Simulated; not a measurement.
# The valence band of HfO2 as photoemission sees it, part 3 of 3

What would valence photoemission of HfO2 look like, and what sets its shape?

DFT, PBEsol, plane-wave PAW, default files, scalar-relativistic (the session's first sound run).

So far. Step 2 (Self-consistent run, DOS and bands): At this level the gap is 4.05 eV on the path. Step 4 (With LDA): At this level the gap is 3.96 eV on the path.

## 5. With RPBE

This step: DFT, RPBE, plane-wave PAW, default files, scalar-relativistic.

The run is repeated with RPBE on the same cell, to see how much the levels hang on the functional.

Input file input.yaml:

```yaml
crystal:
  lattice:
    - [5.118, 0.0, 0.0]
    - [0.0, 5.1857, 0.0]
    - [-0.8586630598, 0.0, 5.2138671406]
  atoms:
    - { symbol: Hf, position: [0.2755, 0.4603, 0.708] }
    - { symbol: Hf, position: [0.7245, 0.9603, 0.792] }
    - { symbol: Hf, position: [0.7245, 0.5397, 0.292] }
    - { symbol: Hf, position: [0.2755, 0.0397, 0.208] }
    - { symbol: O, position: [0.0742, 0.1684, 0.8467] }
    - { symbol: O, position: [0.9258, 0.6684, 0.6533] }
    - { symbol: O, position: [0.9258, 0.8316, 0.1533] }
    - { symbol: O, position: [0.0742, 0.3316, 0.3467] }
    - { symbol: O, position: [0.4487, 0.7419, 0.9801] }
    - { symbol: O, position: [0.5513, 0.2419, 0.5199] }
    - { symbol: O, position: [0.5513, 0.2581, 0.0199] }
    - { symbol: O, position: [0.4487, 0.7581, 0.4801] }
kpoints:
  mp_grid: { grid: [6, 4, 4] }
  band_path:
    path:
      - [0.0, 0.0, 0.0]
      - [0.0, 0.5, 0.0]
      - [0.0, 0.5, 0.5]
      - [0.0, 0.0, 0.5]
      - [0.0, 0.0, 0.0]
      - [-0.5, 0.0, 0.5]
      - [-0.5, 0.5, 0.5]
      - [0.0, 0.5, 0.0]
      - [-0.5, 0.5, 0.0]
      - [-0.5, 0.0, 0.0]
    npoints: 10
scf:
  occupations: { method: fermi_dirac, width: 0.02 }
  n_extra_bands: 28
hamiltonian:
  xc: rpbe
  pseudopotentials: { kind: paw }
output:
  forces: true
  stress: true
  dos:
    projected: true
    de: 0.05
    e_range: [-30, 12]
    nscf_kmesh: { grid: [8, 8, 8] }
  fatbands: true
```

Command:

```sh
$ dft run input.yaml --threads 4 --pin off --max-ram 8192MiB --backend cpu --events-out ev --progress --plain --runs-dir out
```

Numbers of over 12 decimals in the logs are rounded to 6 here.

The log of the run:

```text
[...]
Crystal: 12 atoms, lattice volume = 138.378 Å³
Basis set: ecut = 420 eV, 2699 PW (Γ), exchange–correlation on 72×72×72 points (8 copies of the dense FFT grid, shifted against one another)
Bands: 104, of which v1, the nominal top of the filled ones, is band 76 counted from 1 (75 counted from 0)
Symmetry: 4 space group operations
[...]
k-points: 42 of 96
[...]
SCF iter   1: F=—  HF=-67509.725171 eV  |F-HF|=—  |Δ(HF+E_count)|=         —  Δρ=4.76e-3  dr2=2.37e-2  ethr=1.77e-3  ⟨swp⟩=5.6  Hψ=13779  notcnv=0  defer=581
[...]
SCF iter   9: F=-67509.726163 eV  HF=-67509.726163 eV  |F-HF|=2.26e-8  |Δ(HF+E_count)|=   4.86e-7  Δρ=2.53e-6  dr2=1.02e-8  ethr=6.58e-11  ⟨swp⟩=10.1  Hψ=20966  notcnv=0
SCF 1 converged in 9 iterations: F = -67509.726163 eV  dr2 = 1.02e-8
[...]
SCF converged after 9 iterations
Free energy (F): -67509.726163 eV
[...]
Internal energy: -67509.726163 eV  (E = F + TS)
E sigma→0 (E₀):  -67509.726163 eV
Fermi energy:    16.394420 eV
[...]
--- Forces (eV/Å), atoms counted from 1 ---
  atom   1  Hf     0.21773226     0.01899872     0.10866372
  atom   2  Hf    -0.21773226     0.01899872    -0.10866372
  atom   3  Hf    -0.21773226    -0.01899872    -0.10866372
  atom   4  Hf     0.21773226    -0.01899872     0.10866372
  atom   5  O     -0.42502965    -0.18165787    -0.19720453
  atom   6  O      0.42502965    -0.18165787     0.19720453
  atom   7  O      0.42502965     0.18165787     0.19720453
  atom   8  O     -0.42502965     0.18165787    -0.19720453
  atom   9  O     -0.19327235     0.02918996    -0.07259417
  atom  10  O      0.19327235     0.02918996     0.07259417
  atom  11  O      0.19327235    -0.02918996     0.07259417
  atom  12  O     -0.19327235    -0.02918996    -0.07259417
  max |Σ_I F_I| component: 5.55e-17 eV/Å
--- Stress (GPa, compression-positive) ---
       10.703457       0.000000       0.695674
        0.000000      10.162330       0.000000
        0.695674       0.000000      11.336586
  P = ⅓ Tr σ = 10.7341 GPa (107.341 kbar)
--- Band table (eV; the first three rows and the last of 42) ---
  k-point 0: bands = [... 72 lower, 13.7791, 13.7952, 14.1312, 14.2679, 18.9640, 19.4880, 19.6815, 19.8932, ... 24 higher]
  k-point 1: bands = [... 72 lower, 13.5092, 13.7201, 13.9538, 14.0596, 19.0442, 19.3761, 19.4839, 19.9170, ... 24 higher]
  k-point 2: bands = [... 72 lower, 13.4875, 13.4875, 13.8068, 13.8068, 19.1911, 19.1911, 19.6114, 19.6114, ... 24 higher]
  k-point 41: bands = [... 72 lower, 13.2743, 13.2743, 13.5636, 13.5636, 19.0034, 19.0034, 19.6957, 19.6957, ... 24 higher]
```

It took 67 s on 4 threads of Arm Neoverse V2, shared host; peak memory 1.4 GiB.

This step gave:

- free energy: -67509.7262 eV
- Fermi energy: 16.39 eV
- pressure: 10.73 GPa
- gap on the k-mesh: 4.242 eV
- share of occupied states in no projected shell: 0.0029 of the occupied states in the window
- gap on the path: 4.242 eV
- least direct gap on the path: 4.333 eV

The electronic bands at the labelled points (eV, zero at the valence-band maximum; v1 is the highest filled band, c1 the lowest empty one):

```
  point     v4     v3     v2     v1    c1    c2    c3    c4
      Γ  -0.49  -0.47  -0.14   0.00  4.70  5.22  5.41  5.62
halfway  -0.82  -0.78  -0.22  -0.21  5.15  5.28  5.35  5.55
      Z  -0.78  -0.78  -0.40  -0.40  5.22  5.22  5.70  5.70
halfway  -0.75  -0.75  -0.50  -0.50  5.18  5.18  5.44  5.44
      D  -0.89  -0.89  -0.59  -0.59  5.10  5.10  5.27  5.27
halfway  -0.76  -0.76  -0.57  -0.57  4.99  4.99  5.43  5.43
      B  -0.78  -0.78  -0.46  -0.46  4.92  4.92  5.34  5.34
halfway  -0.76  -0.55  -0.31  -0.21  4.78  5.11  5.22  5.65
      Γ  -0.49  -0.47  -0.14   0.00  4.70  5.22  5.41  5.62
halfway  -0.80  -0.65  -0.47  -0.15  4.83  4.90  5.30  5.56
      A  -0.92  -0.92  -0.49  -0.49  4.56  4.56  5.66  5.66
halfway  -0.80  -0.80  -0.61  -0.61  4.60  4.60  5.56  5.56
      E  -0.99  -0.99  -0.70  -0.70  4.74  4.74  5.43  5.43
halfway  -0.96  -0.96  -0.60  -0.60  4.94  4.94  5.58  5.58
      Z  -0.78  -0.78  -0.40  -0.40  5.22  5.22  5.70  5.70
halfway  -0.78  -0.78  -0.61  -0.61  5.02  5.02  5.54  5.54
     C2  -0.85  -0.85  -0.56  -0.56  4.95  4.95  5.41  5.41
halfway  -0.85  -0.61  -0.59  -0.33  4.55  4.90  5.40  5.60
     Y2  -0.65  -0.53  -0.46  -0.09  4.24  5.28  5.36  5.40
```

Of the projections kept (Hf s, Hf d, Hf f, O p, not projected), the largest for each band there; the rest of the weight can lie on other orbitals:

```
point        v4        v3        v2        v1         c1         c2         c3         c4
    Γ  O p 0.92  O p 0.95  O p 0.96  O p 0.99  Hf d 0.82  Hf d 0.95  Hf d 0.81  Hf d 0.83
    Z  O p 0.89  O p 0.89  O p 0.95  O p 0.95  Hf d 0.74  Hf d 0.74  Hf d 0.86  Hf d 0.86
    D  O p 0.94  O p 0.94  O p 0.93  O p 0.93  Hf d 0.87  Hf d 0.87  Hf d 0.90  Hf d 0.90
    B  O p 0.94  O p 0.94  O p 0.95  O p 0.95  Hf d 0.81  Hf d 0.81  Hf d 0.94  Hf d 0.94
    Γ  O p 0.92  O p 0.95  O p 0.96  O p 0.99  Hf d 0.82  Hf d 0.95  Hf d 0.81  Hf d 0.83
    A  O p 0.93  O p 0.93  O p 0.95  O p 0.95  Hf d 0.88  Hf d 0.88  Hf d 0.80  Hf d 0.80
```

The DOS has structure finer than the step of the table below, so its rows give means over 1 eV, whole bins alone (the curve runs from -19.6 to 12.7 eV). Peaks (eV: height): total -10.2: 469; Hf 4f -10.2: 467; O 2p -4.2: 10.1, -2.6: 8.28, -1.5: 13.2, -0.8: 13.7; Hf 5d 5.6: 7.89, 5.9: 8.52, 6.4: 8.50, 6.8: 6.77; Hf 6s -17.3: 0.738, 10.2: 0.663, 11.2: 1.07, 11.9: 0.931.

* holds the states left over by the projection beside any projected weight of its own. DOS against E, zero at the valence-band maximum; means over each step; values in states/eV/cell:

```
E (eV)  total    Hf 4f     O 2p   Hf 5d    Hf 6s   Hf 6p*     O 2s
   -19      0        0        0       0        0        0        0
   -18  0.843  0.00130  0.00396  0.0205    0.231   0.0150    0.570
   -17   7.33   0.0264   0.0269   0.964    0.468    0.156     5.68
   -16   7.83   0.0650   0.0168   0.796    0.156    0.272     6.51
   -15      0        0        0       0        0        0        0
   -14      0        0        0       0        0        0        0
   -13      0        0        0       0        0        0        0
   -12      0        0        0       0        0        0        0
   -11      0        0        0       0        0        0        0
   -10   56.0     55.7    0.199  0.0312   0.0104  0.00623   0.0614
    -9      0        0        0       0        0        0        0
    -8      0        0        0       0        0        0        0
    -7      0        0        0       0        0        0        0
    -6      0        0   2.8e-4  8.4e-5   4.4e-5   2.2e-6        0
    -5   4.28   0.0138     2.96   0.963    0.265   0.0386   0.0387
    -4   10.4   0.0306     7.49    2.48    0.225    0.149   0.0815
    -3   8.21   0.0406     6.48    1.28    0.163    0.145    0.106
    -2   10.1   0.0506     8.43    1.17    0.140    0.161    0.102
    -1   12.8   0.0573     11.7   0.785   0.0578    0.220   0.0525
     0   2.16  0.00788     2.06  0.0597  0.00323   0.0275  0.00536
     1      0        0        0       0        0        0        0
     2      0        0        0       0        0        0        0
     3      0        0        0       0        0        0        0
     4  0.257        0   0.0288   0.216  0.00602  0.00438  0.00114
     5   5.95  0.00179    0.635    5.00    0.123    0.131   0.0610
     6   8.12  0.00179    0.980    6.58    0.136    0.246    0.179
     7   7.08  0.00146    0.930    5.13    0.296    0.293    0.427
     8   6.69  0.00155    0.918    4.38    0.389    0.357    0.644
     9   5.77  0.00133    0.944    3.52    0.397    0.404    0.508
    10   5.78  0.00157     1.28    3.29    0.516    0.438    0.251
    11   4.11  0.00110    0.897    1.80    0.733    0.603   0.0729
    12   2.84        0    0.255   0.300    0.736     1.51   0.0363
```

This run's widths, added to any smearing of the DOS itself: Gaussian 0.6 eV, Lorentzian 0.2 eV. The intensity by binding energy, zero at the valence-band maximum; values in % of the maximum within 13 eV:

```
binding energy (eV)  21.2 eV  100 eV  1486.7 eV  5414.7 eV  8047.8 eV
                 -1     1.98   0.225     0.0308     0.0469     0.0598
                  0     20.9    2.29     0.0976      0.182      0.252
                  1     99.0    10.4      0.432       1.05       1.56
                  2     85.3    8.26      0.493       1.46       2.23
                  3     70.3    6.39      0.484       1.55       2.38
                  4     90.6    7.20      0.701       2.55       3.96
                  5     39.2    3.20      0.383       1.24       1.95
                  6     2.79   0.390      0.178      0.235      0.281
                  7     1.01   0.365      0.284      0.304      0.320
                  8    0.574   0.657      0.608      0.620      0.630
                  9    0.379    2.40       2.37       2.38       2.39
                 10        -    84.4       84.4       84.4       84.4
                 11        -    6.45       6.43       6.44       6.45
                 12        -   0.901      0.875      0.887      0.897
                 13        -   0.390      0.358      0.376      0.390
                 14        -   0.257      0.204      0.238      0.266
                 15        -   0.326      0.169      0.278      0.368
                 16        -    5.57       1.46       4.36       6.71
                 17        -    4.55       1.20       3.85       6.07
                 18        -   0.673      0.197      0.584      0.960
                 19        -   0.111     0.0533     0.0954      0.132
```

Maxima picked by a test of local sharpness, so broad peaks and shoulders can be missing; peaks within 0.45 eV of a curve's cut are left out. Valence peaks, by row:

```
photon energy (eV)  binding energy (eV)  height (% of the maximum within 13 eV)  main shell  its share (%)
              21.2                 4.12                                   92.13        O 2p           63.8
              21.2                 1.17                                     100        O 2p          87.72
               100                16.32                                   7.418        O 2s           94.6
               100                10.17                                     100       Hf 4f          99.69
               100                 4.12                                   7.255        O 2p          92.77
               100                 1.07                                    10.4        O 2p          97.33
              1487                10.17                                     100       Hf 4f          99.97
              5415                16.32                                   5.916        O 2s          74.38
              5415                10.17                                     100       Hf 4f          99.91
              8048                16.32                                    9.16        O 2s          73.98
              8048                10.17                                     100       Hf 4f          99.85
              8048                 4.17                                    4.13       Hf 5d          85.92
```

Spectra as before, but with a recipe of its own (widths, and in some runs the light), which changes peak heights and what is resolved: Gaussian 0.6 eV, Lorentzian 0.2 eV plus 0 times the binding energy, unpolarised light, analyser at 45°, Fermi edge at 300 K; some photon energies differ too.

Side by side:

```
                         quantity  this run  base run  difference
             gap on the path (eV)    4.2417    4.0451       0.197
least direct gap on the path (eV)    4.3329     4.141       0.192
           gap on the k-mesh (eV)    4.2417    4.0451       0.197
```

One result that differs is the gap on the k-mesh, 4.24 eV against 4.05 eV.

At this level the gap is 4.24 eV on the path.

## 6. Other settings: basis.xc_grid = 4 and crystal.symmetry = {"detect": false}

This step: DFT, PBEsol, plane-wave PAW, default files, scalar-relativistic; changed: basis.xc_grid = 4, crystal.symmetry = {"detect": false}.

Some settings are changed to see whether the read-outs move.

input.yaml, as its differences from that of step 5:

```diff
@@ -18,17 +18,5 @@
     - { symbol: O, position: [0.4487, 0.7581, 0.4801] }
+  symmetry: { detect: false }
 kpoints:
   mp_grid: { grid: [6, 4, 4] }
-  band_path:
-    path:
-      - [0.0, 0.0, 0.0]
-      - [0.0, 0.5, 0.0]
-      - [0.0, 0.5, 0.5]
-      - [0.0, 0.0, 0.5]
-      - [0.0, 0.0, 0.0]
-      - [-0.5, 0.0, 0.5]
-      - [-0.5, 0.5, 0.5]
-      - [0.0, 0.5, 0.0]
-      - [-0.5, 0.5, 0.0]
-      - [-0.5, 0.0, 0.0]
-    npoints: 10
 scf:
@@ -37,3 +25,3 @@
 hamiltonian:
-  xc: rpbe
+  xc: pbesol
   pseudopotentials: { kind: paw }
@@ -47,2 +35,3 @@
     nscf_kmesh: { grid: [8, 8, 8] }
-  fatbands: true
+basis:
+  xc_grid: 4
```

The log of the run:

```text
[...]
Crystal: 12 atoms, lattice volume = 138.378 Å³
Basis set: ecut = 420 eV, 2699 PW (Γ), exchange–correlation on 144×144×144 points (64 copies of the dense FFT grid, shifted against one another)
Bands: 104, of which v1, the nominal top of the filled ones, is band 76 counted from 1 (75 counted from 0)
Symmetry: 1 space group operations
k-points: 52 of 96 (time reversal used)
[...]
SCF iter   1: F=—  HF=-66901.211907 eV  |F-HF|=—  |Δ(HF+E_count)|=         —  Δρ=1.85e-2  dr2=3.88e-1  ethr=1.77e-3  ⟨swp⟩=5.7  Hψ=17080  notcnv=0  defer=714
[...]
SCF iter   8: F=-66901.114166 eV  HF=-66901.114166 eV  |F-HF|=1.47e-9  |Δ(HF+E_count)|=   1.00e-7  Δρ=5.11e-6  dr2=3.97e-8  ethr=6.58e-11  ⟨swp⟩=3.1  Hψ=18896  notcnv=0
SCF 1 converged in 8 iterations: F = -66901.114166 eV  dr2 = 3.97e-8
[...]
SCF converged after 8 iterations
Free energy (F): -66901.114166 eV
[...]
Internal energy: -66901.114166 eV  (E = F + TS)
E sigma→0 (E₀):  -66901.114166 eV
Fermi energy:    15.994662 eV
[...]
--- Forces (eV/Å), atoms counted from 1 ---
  atom   1  Hf     0.19654780    -0.05335731     0.05076298
  atom   2  Hf    -0.19654744    -0.05335708    -0.05076188
  atom   3  Hf    -0.19654796     0.05335755    -0.05076260
  atom   4  Hf     0.19654771     0.05335707     0.05076154
  atom   5  O     -0.39209128    -0.19269214    -0.09590823
  atom   6  O      0.39209108    -0.19269184     0.09590824
  atom   7  O      0.39209119     0.19269177     0.09590853
  atom   8  O     -0.39209124     0.19269165    -0.09590861
  atom   9  O     -0.07372571     0.03435353    -0.07604614
  atom  10  O      0.07372592     0.03435337     0.07604619
  atom  11  O      0.07372583    -0.03435337     0.07604656
  atom  12  O     -0.07372592    -0.03435325    -0.07604656
  max |Σ_I F_I| component: 4.93e-8 eV/Å
--- Stress (GPa, compression-positive) ---
       -1.643314      -0.000000       0.030549
       -0.000000      -2.232043       0.000000
        0.030549       0.000000      -0.973268
  P = ⅓ Tr σ = -1.6162 GPa (-16.162 kbar)
--- Band table (eV; the first three rows and the last of 52) ---
  k-point 0: bands = [... 72 lower, 13.4693, 13.4872, 13.8274, 13.9667, 18.4401, 19.0264, 19.2058, 19.4238, ... 24 higher]
  k-point 1: bands = [... 72 lower, 13.1834, 13.4119, 13.6460, 13.7524, 18.5382, 18.8982, 19.0268, 19.4642, ... 24 higher]
  k-point 2: bands = [... 72 lower, 13.1772, 13.1772, 13.4930, 13.4930, 18.7080, 18.7080, 19.1536, 19.1536, ... 24 higher]
  k-point 51: bands = [... 72 lower, 12.9512, 12.9512, 13.2456, 13.2456, 18.5064, 18.5064, 19.2125, 19.2125, ... 24 higher]
```

The job ended after 2.6 min (4 threads; peak memory 2 GiB; 10 min of CPU time).

A gap read on the k-mesh alone can miss the band edges.

Numbers from this step:

```yaml
free_energy: -66901.1142 eV
fermi_energy: 15.99 eV
symmetry_operations: 1
pressure: -1.616 GPa
gap_on_the_k_mesh: 4.045 eV
share_of_occupied_states_in_no_projected_shell: 0.003 of the occupied states in the window
```

This run's widths, added to any smearing of the DOS itself: Gaussian 0.15 eV, Lorentzian 0.05 eV. Table of intensity by binding energy, zero at the valence-band maximum; values in % of the maximum within 13 eV:

```
binding energy (eV)  21.2 eV  40.8 eV  1486.7 eV  8047.8 eV
                 -1    0.417    0.407    0.00218    0.00444
                  0     7.68     7.88    0.00857     0.0210
                  1     98.5     97.7      0.123      0.493
                  2     80.2     75.2      0.144      0.744
                  3     58.5     53.0      0.123      0.687
                  4     84.7     70.9      0.202       1.30
                  5     40.7     34.3      0.106      0.720
                  6    0.616    0.542     0.0131     0.0214
                  7    0.233    0.226     0.0209     0.0240
                  8    0.132    0.164     0.0451     0.0470
                  9   0.0867    0.247      0.167      0.169
                 10        -     58.4       59.4       59.4
                 11        -    0.286      0.238      0.239
                 12        -    0.101     0.0536     0.0556
                 13        -   0.0758     0.0236     0.0268
                 14        -   0.0909     0.0141     0.0205
                 15        -    0.229     0.0132     0.0352
                 16        -     46.1       1.19       6.04
                 17        -     9.20      0.228       1.34
                 18        -    0.415     0.0146     0.0836
                 19        -   0.0608    0.00367    0.00944
```

Spectra as before, but with a recipe of its own (widths, and in some runs the light), which changes peak heights and what is resolved: Gaussian 0.15 eV, Lorentzian 0.05 eV plus 0 times the binding energy, unpolarised light, analyser at 60°, Fermi edge at 300 K; some photon energies differ too.

Side by side:

```
              quantity  this run  base run  difference
gap on the k-mesh (eV)    4.0451    4.0451      4.2e-7
```

The gap on the k-mesh moves by 0.00 eV at most against the base run, and the converged energy is the same to the last digits.

## 7. What came out

| Quantity | Value |
| --- | --- |
| least gap on the mesh and the path | 4.05 eV |
| strongest listed peak within 13 eV of the zero, at 1486.7 eV | 10.1 eV binding, mostly Hf 4f |
| strongest listed peak within 13 eV of the zero, at 21.2 eV | 0.9 eV binding, mostly O 2p |
| Hf 5d centre of the filled part | -6.04 eV (2.2 states an atom) |
| Hf 4f centre of the filled part | -10.07 eV (14.0 states an atom) |
| PBEsol (66 s on 4 threads) | gap 4.05 eV, highest Al Kα peak within 13 eV at 10.1 eV (Hf 4f) |
| LDA (67 s on 4 threads) | gap 3.96 eV, highest Al Kα peak within 13 eV at 10.2 eV (Hf 4f) |
| RPBE (67 s on 4 threads) | gap 4.24 eV, highest Al Kα peak within 13 eV at 10.2 eV (Hf 4f) |
| other settings (2.6 min on 4 threads) | gap 4.05 eV, highest Al Kα peak within 13 eV at 10.1 eV (Hf 4f) |

What this shows: HfO2 is an insulator or semiconductor at the base level (gap 4.05 eV), and its valence spectrum changes with photon energy as the shells' cross sections do. At 21.2 eV the valence spectrum has its highest listed peaks within 8.65 eV at 0.9 eV (O 2p), 1.5 eV (O 2p), 2.7 eV (O 2p) and 4.2 eV (O 2p). At 1486.7 eV the valence spectrum has its highest listed peak within 13 eV at 10.1 eV (Hf 4f). The shell named is the one with most of the intensity, cross sections included, not always the one with most states there. With LDA, the gap on the path moves from 4.05 to 3.96 eV. With RPBE, the gap on the path moves from 4.05 to 4.24 eV. At 21.2 eV the area is led by O 2p (78 %), at 5950 eV by Hf 4f (81 %), a shell that the model's window at 21.2 eV leaves out. Kohn–Sham levels aren't quasiparticle energies, so peak positions are approximate. Semilocal functionals underbind filled localised shells, so the Hf 4f peak should lie deeper in a measurement, and spin–orbit coupling splits d and f lines of heavy atoms. Each run has its own recipe for the spectra (widths, photon energies, in some runs the light), so peak heights and places can differ between runs for that reason too. Semilocal Kohn–Sham gaps are too small as a rule. Spin–orbit coupling is left out, which matters for the heavy atoms here.

[Logs are printed without paths, hosts, clocks, repeated set-up lines and the standing remarks that a program may print on its own settings, such as how far it seeks lower states.]

[Hosts, paths, dates, database ids (printed as entryN), source tags and the programs' standing remarks are cut or masked in the printed files.]

[Maps of the electrostatic potential energy from the program leave out the sawtooth potential of an applied field or a dipole correction, so their vacuum need not be flat; work functions include it.]

[Peak lists hold at most the 14 tallest peaks of each spectrum; further lines can be left out.]
